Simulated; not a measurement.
**Magnetic state of Eu from several starts**

Wanted: the moments of Eu and the energy of each order that was tried.

Main program and level: unnamed code; PBEsol with U = 6 eV on Eu f; plane-wave spin-polarised DFT, collinear, default PAW files, self-consistent single point.

The database entry behind the starting cell differs from later determinations by our own check (about 0.5 % long), so it need not match the best structure at ambient conditions.

## 1. Starting point

The structure is cubic, space group Im-3m (No. 229). The conventional cell has a = 4.606 Å, b = 4.606 Å, c = 4.606 Å, α = 90.00°, β = 90.00°, γ = 90.00°. Eu has 8 Eu at 3.99 Å nearest.

## 2. Order 1, typed as ferro +

The first start has every moment pointing the same way.

input.yaml reads:

```yaml
crystal:
  lattice:
    - [-2.303, 2.303, 2.303]
    - [2.303, -2.303, 2.303]
    - [2.303, 2.303, -2.303]
  atoms:
    - { symbol: Eu, position: [0.0, 0.0, 0.0], spin: 7.0 }
magnetization:
  spin_polarized: true
kpoints:
  mp_grid: { grid: [10, 10, 10] }
hamiltonian:
  xc: pbesol
  hubbard: { sites: [{ species: Eu, l: f, u_eff: 6.0 }] }
scf:
  occupations: { method: fermi_dirac, width: 0.1 }
  lower_state_search: "off"
checkpoint:
  write: ground.run
  compress: false
  write_wavefunctions: false
  write_every: 100000
output:
  write_density: true
  write_potential: true
  elf: true
  volumetric_format: npy
```

On the command line:

```
$ dft run input.yaml --threads 4 --pin off --max-ram 8192MiB --backend cpu --events-out ev --progress --plain --runs-dir out
```

Numbers of over 12 decimals in the logs are rounded to 6 here.

What it wrote:

```text
Eu: projections on atomic orbitals take those of the free atom [Kr 4d10] 4f7 5s2 5p6 5d0 6s2, of charge +0.00 (hamiltonian.pseudopotentials.projection_atoms); the dataset's partial waves leave at most 1.0e-3 of an orbital's norm unspanned inside its sphere
Engine: dft, aarch64-unknown-linux-gnu
Pseudopotentials: kind: paw
Pseudopotential: Eu, paw, valence charge 17, recommended cutoff 420 eV (normal), Eu.paw
Functional definition: PBEsol
  exchange = pbesol_x
  correlation = pbesol_c
Crystal: 1 atoms, lattice volume = 48.859 Å³
Basis set: ecut = 420 eV, 959 PW (Γ)
Bands: 16, of which v1, the nominal top of the filled ones, is band 9 counted from 1 (8 counted from 0)
Symmetry: 48 space group operations
Space group: Im-3m (ITA 229), of the structure as read, at distance tolerance 3.7e-5 Å
Magnetic group: BNS 229.140 (UNI 1642), of the structure as read, at distance tolerance 3.7e-5 Å
k-points: 47 of 1000
Non-local potential: Eu, projectors of the file, l = 0: 3, l = 1: 2, l = 2: 2, l = 3: 3
PAW form: soft (Blöchl's): semilocal exchange-correlation on the pseudo side does not see the compensation charge
PAW frozen core: Eu, regenerated for the run's functional, and the local potential with it (the file was generated under x = pbe(κ = 0.804, μ = 0.219515), c = pbe(β = 0.066725))
PAW one-centre angular grid: Eu, 590 points (default); XC on 64 Gauss nodes
Initial density: superposition of atomic densities (chi_scale 0.1, normalization cell)
Starting moments: Σ|m| = 7 μB on 1 of 1 site
Initial wavefunctions: pseudopotential atomic-orbital guess
Functional: x = pbesol(κ = 0.804, μ = 0.123457), c = pbesol(β = 0.046)
SCF iter   1: F=—  HF=-8662.499261 eV  |F-HF|=—  |Δ(HF+E_count)|=         —  Δρ=2.96e-1 (↑2.96e-1 ↓2.20e-1)  dr2=2.62e0  dr2_m=2.97e1  M=7.992 μB ∫|m|=7.992 μB  β_m=1.00  ethr=3.10e-3  ⟨swp⟩=5.0  Hψ=6426  notcnv=0
preconditioner: auto → Kerker (q_TF=auto, 2.288 Å⁻¹)  [metal: Δε(μ)=0.032 eV  Ē_g=7.265 eV  σ=0.100 eV  W_gap=0.08  n_scr=12 (ndim 8)  ℏωp=15.9 eV  f_vac=0.000  D(μ)=2.17/eV (n_scr^D=18)]
spin=Collinear: Kerker preconditioning applied to the charge; magnetization (m = ρ↑ − ρ↓) channel mixes plain (no charge-response kernel on spin).
SCF iter   2: F=—  HF=-8655.444096 eV  |F-HF|=—  |Δ(HF+E_count)|=    7.06e0  Δρ=5.30e-2 (↑5.30e-2 ↓2.00e-2)  dr2=5.82e-1  dr2_m=5.66e-1  M=7.779 μB ∫|m|=7.779 μB  β_m=1.00  ethr=3.10e-3  ⟨swp⟩=3.4  Hψ=4453  notcnv=0  defer=141
SCF iter   3: F=—  HF=-8658.441155 eV  |F-HF|=—  |Δ(HF+E_count)|=    3.00e0  Δρ=1.20e-2 (↑1.20e-2 ↓3.76e-3)  dr2=1.07e-1  dr2_m=1.11e-2  M=7.628 μB ∫|m|=7.628 μB  β_m=1.00  ethr=3.10e-3  ⟨swp⟩=3.5  Hψ=4252  notcnv=0  defer=156
SCF iter   4: F=—  HF=-8661.175122 eV  |F-HF|=—  |Δ(HF+E_count)|=    2.73e0  Δρ=9.85e-3 (↑9.85e-3 ↓3.03e-3)  dr2=1.64e-2  dr2_m=1.61e-2  M=7.539 μB ∫|m|=7.539 μB  β_m=0.30  ethr=6.27e-4  ⟨swp⟩=3.8  Hψ=4037  notcnv=0  defer=161
SCF iter   5: F=—  HF=-8662.839056 eV  |F-HF|=—  |Δ(HF+E_count)|=    1.66e0  Δρ=5.20e-3 (↑3.96e-3 ↓5.20e-3)  dr2=2.44e-3  dr2_m=8.50e-3  M=7.520 μB ∫|m|=7.520 μB  β_m=0.30  ethr=9.64e-5  ⟨swp⟩=2.9  Hψ=3200  notcnv=0  defer=156
SCF iter   6: F=—  HF=-8663.526957 eV  |F-HF|=—  |Δ(HF+E_count)|=   6.88e-1  Δρ=6.71e-3 (↑6.71e-3 ↓4.74e-3)  dr2=2.28e-3  dr2_m=1.40e-2  M=7.500 μB ∫|m|=7.500 μB  β_m=0.30  ethr=1.43e-5  ⟨swp⟩=3.6  Hψ=3518  notcnv=0  defer=157
SCF iter   7: F=—  HF=-8663.892775 eV  |F-HF|=—  |Δ(HF+E_count)|=   3.66e-1  Δρ=4.46e-3 (↑4.12e-3 ↓4.46e-3)  dr2=7.58e-5  dr2_m=8.21e-3  M=7.490 μB ∫|m|=7.490 μB  β_m=0.30  ethr=1.34e-5  ⟨swp⟩=2.7  Hψ=2938  notcnv=0  defer=157
SCF iter   8: F=—  HF=-8664.042322 eV  |F-HF|=—  |Δ(HF+E_count)|=   1.50e-1  Δρ=3.70e-3 (↑3.44e-3 ↓3.70e-3)  dr2=4.00e-5  dr2_m=5.70e-3  M=7.481 μB ∫|m|=7.481 μB  β_m=0.30  ethr=4.46e-7  ⟨swp⟩=3.0  Hψ=3097  notcnv=0  defer=157
SCF iter   9: F=—  HF=-8664.114633 eV  |F-HF|=—  |Δ(HF+E_count)|=   7.23e-2  Δρ=3.02e-3 (↑3.02e-3 ↓2.90e-3)  dr2=4.83e-6  dr2_m=3.93e-3  M=7.473 μB ∫|m|=7.473 μB  β_m=0.30  ethr=2.35e-7  ⟨swp⟩=3.0  Hψ=3030  notcnv=0  defer=157
Mixer restart at iter 9: flushing history
spin-set hold released at iteration 9 (site moments contracting): the magnetisation degrees of freedom join the quasi-Newton model from the next iteration; the mixer history was flushed
SCF iter  10: F=—  HF=-8664.150721 eV  |F-HF|=—  |Δ(HF+E_count)|=   3.61e-2  Δρ=2.38e-3 (↑2.20e-3 ↓2.38e-3)  dr2=2.43e-5  dr2_m=2.34e-3  M=7.468 μB ∫|m|=7.468 μB  β_m=0.65  ethr=2.84e-8  ⟨swp⟩=3.1  Hψ=3209  notcnv=0  defer=157
SCF iter  11: F=—  HF=-8664.188001 eV  |F-HF|=—  |Δ(HF+E_count)|=   3.73e-2  Δρ=1.11e-3 (↑1.11e-3 ↓3.82e-4)  dr2=2.00e-4  dr2_m=2.46e-4  M=7.446 μB ∫|m|=7.446 μB  β_m=0.58  ethr=2.84e-8  ⟨swp⟩=3.9  Hψ=4035  notcnv=0  defer=157
SCF iter  12: F=—  HF=-8664.187878 eV  |F-HF|=—  |Δ(HF+E_count)|=   1.23e-4  Δρ=3.26e-4 (↑3.16e-4 ↓3.26e-4)  dr2=1.18e-6  dr2_m=4.61e-5  M=7.445 μB ∫|m|=7.445 μB  β_m=0.76  ethr=2.84e-8  ⟨swp⟩=2.8  Hψ=3163  notcnv=0  defer=157
SCF iter  13: F=—  HF=-8664.187955 eV  |F-HF|=—  |Δ(HF+E_count)|=   7.70e-5  Δρ=9.71e-5 (↑9.71e-5 ↓7.54e-5)  dr2=3.82e-7  dr2_m=3.26e-6  M=7.439 μB ∫|m|=7.439 μB  β_m=0.88  ethr=6.92e-9  ⟨swp⟩=2.5  Hψ=2339  notcnv=0  defer=157
SCF iter  14: F=—  HF=-8664.187969 eV  |F-HF|=—  |Δ(HF+E_count)|=   1.37e-5  Δρ=3.21e-5 (↑3.21e-5 ↓3.02e-5)  dr2=3.39e-8  dr2_m=4.22e-7  M=7.435 μB ∫|m|=7.435 μB  β_m=0.94  ethr=5.88e-10  ⟨swp⟩=5.8  Hψ=7628  notcnv=0
SCF iter  15: F=-8664.187973 eV  HF=-8664.187973 eV  |F-HF|=1.35e-8  |Δ(HF+E_count)|=   4.55e-6  Δρ=2.97e-6 (↑2.97e-6 ↓2.68e-6)  dr2=7.42e-10  dr2_m=3.30e-9  M=7.432 μB ∫|m|=7.432 μB  ethr=1.99e-10  ⟨swp⟩=5.7  Hψ=6418  notcnv=0
SCF 1 converged in 15 iterations: F = -8664.187973 eV  dr2 = 7.42e-10
  greatest PAW one-centre occupation: 1.002 electrons in one spin orbital (limit 2), on the Eu atom at site 0 (counted from 0), in its partial waves of l = 0
SCF converged after 15 iterations
Magnetization: 7.4319 μB (12.2159 up, 4.7841 down)
Absolute magnetization: 7.4319 μB (∫|ρ↑−ρ↓|, with the PAW one-centre terms)
Spin contamination: 0.0044 ħ² per cell (⟨S²⟩ above its minimum at these occupations)
Per-site moments (μB) at R_I (Å): [(7.176554, 1.645427)]
Free energy (F): -8664.187973 eV
Harris-Foulkes:  -8664.187973 eV  (|F-HF|=1.35e-8)
Internal energy: -8664.142839 eV  (E = F + TS)
E sigma→0 (E₀):  -8664.165406 eV
Entropy (-TS):   -0.045134 eV (-45.134 meV/atom)
Fermi energy:    7.512835 eV
--- Per-component energies (eV) ---
  E_band       = -87.377738
  E_kinetic    = 346.414391
  E_local      = -2306.783521  (includes V_loc(G=0)·N_el)
  E_nonlocal   = 486.201850
  E_hartree    = 918.720780
  E_xc         = -172.387762
  E_vxc        = -197.735659  (∫ρ·V_xc dr)
  E_hubbard    = 0.050997  (on-site DFT+U / exact-exchange correction)
  E_vhub       = -20.852590  (the Hubbard potential's part of the band-sum identity)
  E_paw        = -6292.931961  (= ΣΔE_a)
  E_vpaw       = -232.064928  (= ΣTr[D̂ρ^β])
  E_aug_tail   = -0.000000  (compensation charges beyond the density's cutoff)
  E_ewald      = -1644.014444
  E_core_change = 0.586831  (= ΣΔE_core)
  E_smearing   = -0.045134  (= −TS)
  E_closure    = 0.000000  (closes the sum)
  Σ components = -8664.187973   (vs F -8664.187973, Δ=0.00e0)
--- Band table (eV; the first three rows and the last of 94) ---
  k-point 0 ↑: bands = [... 5 lower, 4.6044, 4.6044, 4.6044, 4.7533, 4.7533, 4.7533, 4.8018, 9.3250, ... 3 higher]
  k-point 1 ↑: bands = [... 5 lower, 4.6090, 4.6126, 4.6157, 4.7443, 4.7485, 4.7500, 4.7900, 9.1794, ... 3 higher]
  k-point 2 ↑: bands = [... 5 lower, 4.6171, 4.6348, 4.6462, 4.7231, 4.7299, 4.7395, 4.7741, 8.8364, ... 3 higher]
  k-point 46 ↓: bands = [... 5 lower, 7.5176, 12.4335, 12.4335, 12.4335, 13.6287, 13.6287, 13.6287, 15.0876, ... 3 higher]
Occupation matrices written to <dir>
```

Run time: 2.7 s. Hardware: 4 threads of Arm Neoverse V2, shared host; peak memory 0.35 GiB; 7.6 s of CPU time.

Site moment by atom:

| atom | site moment (μB) |
| --- | --- |
| Eu1 | 7.18 |

The run ends ferromagnetic, with moments up to 7.18 μB.

Spin density in the ac plane of the conventional cell at fractional y = 0.000, with atoms of Eu within 0.2 Å of it.

Values in e/Å³, 14 rows by 14 columns, each cell a mean:
```
11  4  1  0  0  0  0  0  0  0  0  0  2  8
 2  1  0  0  0  0  0  0  0  0  0  0  0  2
 0  0  0  0  0  0  0  0  0  0  0  0  0  0
 0  0  0  0  0  0  0  0  0  0  0  0  0  0
 0  0  0  0  0  0  0  0  0  0  0  0  0  0
 0  0  0  0  0  0  0  0  0  0  0  0  0  0
 0  0  0  0  0  0  0  0  0  0  0  0  0  0
 0  0  0  0  0  0  0  0  0  0  0  0  0  0
 0  0  0  0  0  0  0  0  0  0  0  0  0  0
 0  0  0  0  0  0  0  0  0  0  0  0  0  0
 0  0  0  0  0  0  0  0  0  0  0  0  0  0
 1  0  0  0  0  0  0  0  0  0  0  0  0  1
 6  2  0  0  0  0  0  0  0  0  0  0  1  4
15  6  1  0  0  0  0  0  0  0  0  0  2 11
```
Columns run along a (4.6 Å), rows up along c (4.6 Å), edges of the conventional cell, whose origin can differ from the input's. Atoms in or near the plane, at fractional coordinates: Eu at (0.00, 0.00).

Valence density in the ac plane of the conventional cell at fractional y = 0.000, with atoms of Eu within 0.2 Å of it. It is the smooth field of the valence electrons, not physical close to the nuclei.

Ten steps, logarithmic in the rise over the least value, from '0' (0 e/Å³) to '9' (14 e/Å³), each cell a mean:
```
98530000001479
76420000001357
44210000000134
21000000000011
00000000000000
00000000000000
00000000000000
00000000000000
00000000000000
10000000000000
32100000000123
65310000000245
87520000001468
98631000002479
```
Columns run along a (4.6 Å), rows up along c (4.6 Å), edges of the conventional cell, whose origin can differ from the input's. Atoms in or near the plane, at fractional coordinates: Eu at (0.00, 0.00).

ELF in the ac plane of the conventional cell at fractional y = 0.000, with atoms of Eu within 0.2 Å of it. It is the smooth field of the valence electrons, not physical close to the nuclei.

Ten even steps from '0' (0.10) to '9' (0.76), each cell a mean:
```
28950034202895
99820145200599
87300255310158
21001355420002
00013455542100
22345555554322
45555555555554
34455555555543
01134555543210
00002455531000
54100355410025
99610145300389
79940145201798
07950034202892
```
Columns run along a (4.6 Å), rows up along c (4.6 Å), edges of the conventional cell, whose origin can differ from the input's. Atoms in or near the plane, at fractional coordinates: Eu at (0.00, 0.00).

## 3. Order 2, typed as antiferro q=(1/2,1/2,1/2) +−

Wavevectors q are in fractions of the reciprocal vectors of the first cell as typed.

Opposed moments come next; the k mesh has the same density, so that energies compare.

The cell is doubled to 2 atoms to hold this order.

input.yaml, the sections that differ from step 2:

```yaml
crystal:
  lattice:
    - [-4.606, 4.606, 4.606]
    - [0.0, 0.0, 4.606]
    - [0.0, 4.606, 0.0]
  atoms:
    - { symbol: Eu, position: [0.0, 0.0, 0.0], spin: 7.0 }
    - { symbol: Eu, position: [0.5, 0.0, 0.0], spin: -7.0 }
kpoints:
  mp_grid: { grid: [5, 10, 10] }
# magnetization, hamiltonian, scf, checkpoint: as in step 2
# output: removed
```

What it wrote:

```text
[...]
band count auto-derived: 30, from the close of a first SCF at 29 (N_el = 34.0; filled up to band 17; 29 by the electrons, moments and atoms)
[...]
Crystal: 2 atoms, lattice volume = 97.717 Å³
Basis set: ecut = 420 eV, 1935 PW (Γ)
Bands: 29, of which v1, the nominal top of the filled ones, is band 17 counted from 1 (16 counted from 0)
[... 1 set-up line as in the run before ...]
[...]
k-points: 28 of 500
[...]
Starting moments: Σ|m| = 14 μB on 2 of 2 sites
Starting magnetic order: antiferromagnet; a translation exchanges its spin sublattices: spin-degenerate at every k-point
[...]
SCF iter   1: F=—  HF=-17324.931809 eV  |F-HF|=—  |Δ(HF+E_count)|=         —  Δρ=2.61e-1 (↑2.61e-1 ↓2.61e-1)  dr2=5.15e0  dr2_m=5.97e1  M=0.000 μB ∫|m|=14.616 μB  β_m=1.00  ethr=3.10e-3  ⟨swp⟩=4.9  Hψ=2942  notcnv=0
[...]
SCF iter  12: F=-17328.328289 eV  HF=-17328.328289 eV  |F-HF|=8.28e-9  |Δ(HF+E_count)|=   8.69e-9  Δρ=2.45e-6 (↑2.45e-6 ↓2.45e-6)  dr2=3.42e-8  dr2_m=7.75e-10  M=0.000 μB ∫|m|=14.188 μB  ethr=2.94e-10  ⟨swp⟩=16.8  Hψ=4883  notcnv=0
SCF 1, on 29 bands, converged in 12 iterations: F = -17328.328289 eV; the run's SCF on all bands comes behind
[...]
The result of the SCF on 29 bands, without forces or a stress, told ahead of the SCF on all bands, whose result is the run's:
SCF converged after 12 iterations
Magnetization: 0.0000 μB (17.0000 up, 17.0000 down)
Absolute magnetization: 14.1883 μB (∫|ρ↑−ρ↓|, with the PAW one-centre terms)
[...]
Per-site moments (μB) at R_I (Å): [(7.037020, 1.645427), (-7.037020, 1.645427)]
Free energy (F): -17328.328289 eV
[...]
Internal energy: -17328.262381 eV  (E = F + TS)
E sigma→0 (E₀):  -17328.295335 eV
Entropy (-TS):   -0.065908 eV (-32.954 meV/atom)
Fermi energy:    7.470509 eV
[...]
--- Band table (eV; the first three rows and the last of 56) ---
  k-point 0 ↑: bands = [... 13 lower, 4.7301, 4.7301, 4.7301, 7.0807, 7.0807, 9.7346, 9.7346, 9.7346, ... 8 higher]
  k-point 1 ↑: bands = [... 13 lower, 4.7267, 4.7291, 4.7333, 7.1757, 7.1877, 9.5804, 9.6248, 9.9060, ... 8 higher]
  k-point 2 ↑: bands = [... 13 lower, 4.7281, 4.7301, 4.7410, 7.3332, 7.4421, 9.1609, 9.2237, 9.9210, ... 8 higher]
  k-point 27 ↓: bands = [... 13 lower, 4.7490, 4.7530, 7.6832, 7.7618, 7.9263, 7.9263, 8.0781, 8.0781, ... 8 higher]
Bands: 30, of which v1, the nominal top of the filled ones, is band 17 counted from 1 (16 counted from 0)
[...]
Starting moments: Σ|m| = 14 μB on 2 of 2 sites; this step starts from the density that it was given
iter 1 solved again at ethr=6.64e-9 eV; its pass at ethr=3.10e-3 eV (dr2=2.26e-6 eV) is discarded
[...]
SCF iter   2: F=-17328.328289 eV  HF=-17328.328289 eV  |F-HF|=3.13e-10  |Δ(HF+E_count)|=  5.24e-10  Δρ=2.18e-6 (↑2.18e-6 ↓2.18e-6)  dr2=2.35e-8  dr2_m=2.46e-10  M=0.000 μB ∫|m|=14.188 μB  ethr=1.01e-10  ⟨swp⟩=9.8  Hψ=3020  notcnv=0
SCF 2 converged in 2 iterations: F = -17328.328289 eV  dr2 = 2.35e-8
SCF converged after 14 iterations (12 of them on 29 bands)
Magnetization: 0.0000 μB (17.0000 up, 17.0000 down)
Absolute magnetization: 14.1883 μB (∫|ρ↑−ρ↓|, with the PAW one-centre terms)
[...]
Per-site moments (μB) at R_I (Å): [(7.037017, 1.645427), (-7.037017, 1.645427)]
Free energy (F): -17328.328289 eV
[...]
Internal energy: -17328.262381 eV  (E = F + TS)
E sigma→0 (E₀):  -17328.295335 eV
Entropy (-TS):   -0.065908 eV (-32.954 meV/atom)
Fermi energy:    7.470517 eV
[...]
--- Band table (eV; the first three rows and the last of 56) ---
  k-point 0 ↑: bands = [... 13 lower, 4.7302, 4.7302, 4.7302, 7.0807, 7.0807, 9.7346, 9.7346, 9.7346, ... 9 higher]
  k-point 1 ↑: bands = [... 13 lower, 4.7268, 4.7292, 4.7334, 7.1757, 7.1877, 9.5804, 9.6249, 9.9061, ... 9 higher]
  k-point 2 ↑: bands = [... 13 lower, 4.7282, 4.7302, 4.7411, 7.3332, 7.4421, 9.1609, 9.2237, 9.9211, ... 9 higher]
  k-point 27 ↓: bands = [... 13 lower, 4.7491, 4.7531, 7.6832, 7.7618, 7.9263, 7.9263, 8.0781, 8.0781, ... 9 higher]
Occupation matrices written to <dir>
```

Elapsed: 3 s, on 4 threads; peak memory 0.48 GiB; 10 s of CPU time.

Site moment by atom:

| atom | site moment (μB) |
| --- | --- |
| Eu1 | 7.04 |
| Eu2 | -7.04 |

The run ends antiferromagnetic, with moments up to 7.04 μB, 23.8 meV an atom above the first run in free energy.

## 4. Run 3 (antiferro q=(0,0,1/2) +−)

The density is converged from the given moments; the state reached depends on that start.

The cell is doubled to 2 atoms to hold this order.

This run holds the same structure in another cell (a 7.978 → 3.989 Å, b 4.606 → 3.989 Å, c 4.606 → 7.978 Å, α 90.0 → 109.5°, β 54.7 → 109.5°, γ 54.7 → 109.5°).

input.yaml, the sections that differ from step 3:

```yaml
crystal:
  lattice:
    - [-2.303, 2.303, 2.303]
    - [2.303, -2.303, 2.303]
    - [4.606, 4.606, -4.606]
  atoms:
    - { symbol: Eu, position: [0.0, 0.0, 0.0], spin: 7.0 }
    - { symbol: Eu, position: [0.0, 0.0, 0.5], spin: -7.0 }
kpoints:
  mp_grid: { grid: [10, 10, 5] }
# magnetization, hamiltonian, scf, checkpoint: as in step 3
```

What it wrote:

```text
[...]
Crystal: 2 atoms, lattice volume = 97.717 Å³
Basis set: ecut = 420 eV, 1921 PW (Γ)
Bands: 29, of which v1, the nominal top of the filled ones, is band 17 counted from 1 (16 counted from 0)
Symmetry: 8 space group operations
[...]
k-points: 93 of 500
[...]
Starting moments: Σ|m| = 14 μB on 2 of 2 sites
[...]
k-point 0 ↑: bands = [... 13 lower, 4.7332, 4.7533, 4.7859, 6.3655, 8.3684, 8.3904, 9.7372, 9.7685, ... 9 higher]
  k-point 1 ↑: bands = [... 13 lower, 4.7315, 4.7541, 4.7858, 6.0726, 8.3678, 8.4594, 9.6996, 9.8342, ... 9 higher]
  k-point 2 ↑: bands = [... 13 lower, 4.7289, 4.7552, 4.7856, 5.3568, 8.5963, 8.6020, 9.3708, 9.5942, ... 9 higher]
  k-point 92 ↓: bands = [... 13 lower, 4.7667, 4.7703, 6.8872, 7.4319, 7.5245, 7.8271, 9.1683, 9.5535, ... 9 higher]
Occupation matrices written to <dir>
[key lines of the parts left out:]
SCF converged after 14 iterations (12 of them on 29 bands)
Magnetization: 0.0000 μB (17.0000 up, 17.0000 down)
Free energy (F): -17328.357595 eV
Fermi energy:    7.472512 eV
```

Run time: 8.6 s. Hardware: 4 threads; peak memory 0.71 GiB.

Site moment by atom:

| atom | site moment (μB) |
| --- | --- |
| Eu1 | 7.10 |
| Eu2 | -7.10 |

The run ends antiferromagnetic, with moments up to 7.10 μB, 9.18 meV an atom above the first run in free energy.

## 5. Ranking

Lowest of the starts tried; no proof of the ground state. Ranking, by row:

| typed order | final state | order kept | energy over the lowest (meV an atom) | energy (meV a magnetic atom) | largest moment (μB) | net moment (μB a cell) | atoms |
| --- | --- | --- | --- | --- | --- | --- | --- |
| ferro + | ferromagnetic | yes | 0 | 0 | 7.177 | 7.432 | 1 |
| antiferro q=(0,0,1/2) +- | antiferromagnetic | yes | 9.176 | 9.176 | 7.1 | 0 | 2 |
| antiferro q=(1/2,1/2,1/2) +- | antiferromagnetic | yes | 23.83 | 23.83 | 7.037 | 0 | 2 |

## 6. Against a Heisenberg model

Couplings from a run on the lowest state (constrained moments), the nearest shells, then any above a tenth of the largest J:

| pair | distance (Å) | mean J (meV) | range within the shell (meV) |
| --- | --- | --- | --- |
| Eu–Eu | 3.99 | 3.45 | 0 |
| Eu–Eu | 4.61 | 1.56 | 0 |
| Eu–Eu | 6.51 | -0.772 | 0 |
| Eu–Eu | 7.64 | -0.277 | 0 |
| Eu–Eu | 7.98 | -0.602 | 0 |
| Eu–Eu | 9.21 | 0.0085 | 0 |
| Eu–Eu | 10.04 | -0.189 | 0 |
| Eu–Eu | 10.30 | -0.0522 | 0 |

With E = −Σ J e·e over ordered pairs, summed pair by pair out to 11.28 Å, the orders cost (meV a magnetic atom):

| typed order | self-consistent | from the couplings |
| --- | --- | --- |
| ferro + | 0.0 | 0.0 |
| antiferro q=(0,0,1/2) +- | 9.2 | 14.4 |
| antiferro q=(1/2,1/2,1/2) +- | 23.8 | 32.9 |

## 7. Summary of results

| Item | Value |
| --- | --- |
| lowest state found | ferromagnetic (typed ferro +) |
| largest site moment in that state | 7.18 μB |
| net moment a cell in that state | 7.43 μB |
| next state | antiferromagnetic, 9.18 meV a magnetic atom higher |

What this shows: Of the runs that finished, the ferromagnetic state from the start «ferro +» lies lowest, with moments up to 7.18 μB, 9.2 meV a magnetic atom below the next, an antiferromagnetic state. The moments on Eu change by no more than 2 % between the orders, so they keep their size. A coupling run on the lowest state with moments reads a negative rotation (-14 meV a cell at q = (0.10, 0.20, -0.20) of its cell, a point of a coarse mesh), so another order, collinear or not, may lie lower; for orders in the ranking the self-consistent energies outweigh this reading. The couplings rank the orders as the self-consistent runs do; the largest miss is 9.05 meV, on an order at 23.8 meV. These are free energies at a smearing of 0.1 eV; extrapolated to zero width the step to the next state is 3.83 meV a magnetic atom.

**Limits.** Only free energies at a smearing of 0.1 eV are compared; with states at the Fermi level the differences shift at zero width. Only 3 distinct collinear end states were compared; further patterns, canted and longer-period orders are not in the ranking. The cell is a database entry; whether it is the phase that this substance takes at low temperature was not checked, so the results belong to this structure alone. The program's own search for lower states was off in the run that this rests on. The 4f shell is half filled, so it carries no orbital moment to first order.

[Logs and program files are shortened in this print: banners, set-up blocks, solver, clock and traceback lines can be left out without a mark of their own.]

[Logs are printed without paths, hosts, clocks, repeated set-up lines and the standing remarks that a program may print on its own settings, such as how far it seeks lower states.]

[Hosts, paths, dates, database ids (printed as entryN), source tags and the programs' standing remarks are cut or masked in the printed files.]

[Where a cell is said to come from a database of computed structures, the database is the Materials Project.]
